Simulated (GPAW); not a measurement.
Records of electronic-structure calculations.

### Optical response of CdF2

Symmetry: Fm-3m, No. 225, cubic system. Conventional cell: a = 5.388 Å, b = 5.388 Å, c = 5.388 Å, α = 90.00°, β = 90.00°, γ = 90.00°. Cd has 8 F at 2.33 Å nearest. Nearest to F lie 4 Cd at 2.33 Å. Farther neighbours and most contacts between anions are not listed.

```
method                                                                                           : DFT, PBE, plane-wave PAW (GPAW data sets), scalar-relativistic, RPA, optical limit (and 2 further levels or steps)
program                                                                                          : GPAW 26.7.0
settings of one run                                                                              : response mesh 10×10×10, line width 0.2 eV, local field cutoff 60 eV, cutoff 500 eV, RPA kernel
cost                                                                                             : 3 runs, 45 s in all on 1 thread of Arm Neoverse V2, shared host (the runs of this entry)
notes                                                                                            : In this version of GPAW the matrix elements of the optical limit are incomplete, which can lower ε − 1 by up to a tenth where first-row anions or d states rule, and shift it by more in d metals. Excitons and phonon-assisted transitions are missing; PBE gaps are as a rule too small, which pulls the onset down and ε∞ up. Distinct maxima of Im ε, read by a parabola through the highest points, lie at 6.33 eV (1.4), 10.30 eV (2.4), 12.45 eV (2.1) and 13.72 eV (2.4).
electronic dielectric constant ε∞, mean over x, y and z (by symmetry where fewer were run) (RPA) : 2.63
main peak of Im epsilon, first axis                                                              : 10.3 eV
```

At this level (PBE, RPA) CdF2 has ε∞ = 2.63 and n = 1.63 at 1550 nm, and Im ε peaks at 10.3 eV. On the mesh the gap is 3.08 eV and the least direct gap 3.53 eV, so on this mesh the band edges lie at different points.

[Machine, clock and banner lines and Python warnings are left out of the logs.]

[Logs are printed without paths, hosts, clocks, repeated set-up lines and the standing remarks that a program may print on its own settings, such as how far it seeks lower states.]

[Hosts, paths, dates, database ids (printed as entryN), source tags and the programs' standing remarks are cut or masked in the printed files.]
